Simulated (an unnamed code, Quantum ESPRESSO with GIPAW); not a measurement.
# Working through the 17O shielding tensor of La2O3

A GIPAW calculation (PBEsol, plane-wave PAW, Quantum ESPRESSO with GIPAW in a patched development version; no macroscopic shape term) gives this shielding tensor, in ppm and Cartesian axes, for one O site of La2O3 (atom 4; bound to La4; site symmetry 3m):

```
   -403.67        0.00        0.00
      0.00     -403.67        0.00
      0.00        0.00     -596.99
```

The cell is the P-3m1 form of a database entry, atoms relaxed, static and at 0 K, with no spin-orbit coupling beside its heavy atoms.

**Task.** Find the isotropic shielding, the principal values, span and skew, and the reduced anisotropy and asymmetry.

1. The isotropic value is a third of the trace: (-403.67 − 403.67 − 596.99) / 3 = -468.1 ppm.

2. Line positions depend to first order on the symmetric part alone, (σ + σᵀ)/2, which here differs from the tensor by rounding at most. Less the isotropic value it is

```
     64.44        0.00        0.00
      0.00       64.44        0.00
      0.00        0.00     -128.88
```

3. For this traceless matrix D, let p = tr(D²)/6 = 4153 and q = det(D)/2 = -267588. With φ = arccos(q / p^(3/2)) / 3 = 60.00°, the eigenvalues are 2√p cos(φ + 120°·m): 64.4, 64.4 and -128.9. So σ11 = -597.0, σ22 = -403.7 and σ33 = -403.7 ppm.

4. Span Ω = σ33 − σ11 = 193.3 ppm. Skew κ = 3(σ_iso − σ22)/Ω = -1.00.

5. In the Haeberlen order, zz is the value farthest from σ_iso (-597.0), yy the nearest (-403.7). The reduced anisotropy is σ_zz − σ_iso = -128.9 ppm and η = (σ_yy − σ_xx)/(σ_zz − σ_iso) = 0.00. η = 0 and κ = ±1 follow from the axis through the site.

6. From the shielding alone, a static powder pattern of a rigid site is 193.3 ppm wide, with its peak 0.0 ppm from the most shielded edge; the quadrupolar coupling of this nucleus reshapes it and can swamp it.

Measured cost of this study's runs, whether or not they are used above (PBEsol, La2O3, 5 atoms, k-mesh 5×5×3, cutoff 85 Ry), all on 4 MPI ranks of Arm Neoverse V2, shared host:

| program | run | wall time |
| --- | --- | --- |
| Quantum ESPRESSO | SCF | 3.5 min |
| Quantum ESPRESSO's gipaw.x | NMR shieldings | 10 min |

Each time is that of one step. Some steps read the files of earlier runs, which need not all be listed here.

[Banner, clock, file and message-heading lines were taken out of the pw.x and gipaw.x logs.]

[Logs are printed without paths, hosts, clocks, repeated set-up lines and the standing remarks that a program may print on its own settings, such as how far it seeks lower states.]

[Hosts, paths, dates, database ids (printed as entryN), source tags and the programs' standing remarks are cut or masked in the printed files.]

[This study's Quantum ESPRESSO runs used a patched development version (8.0dev).]
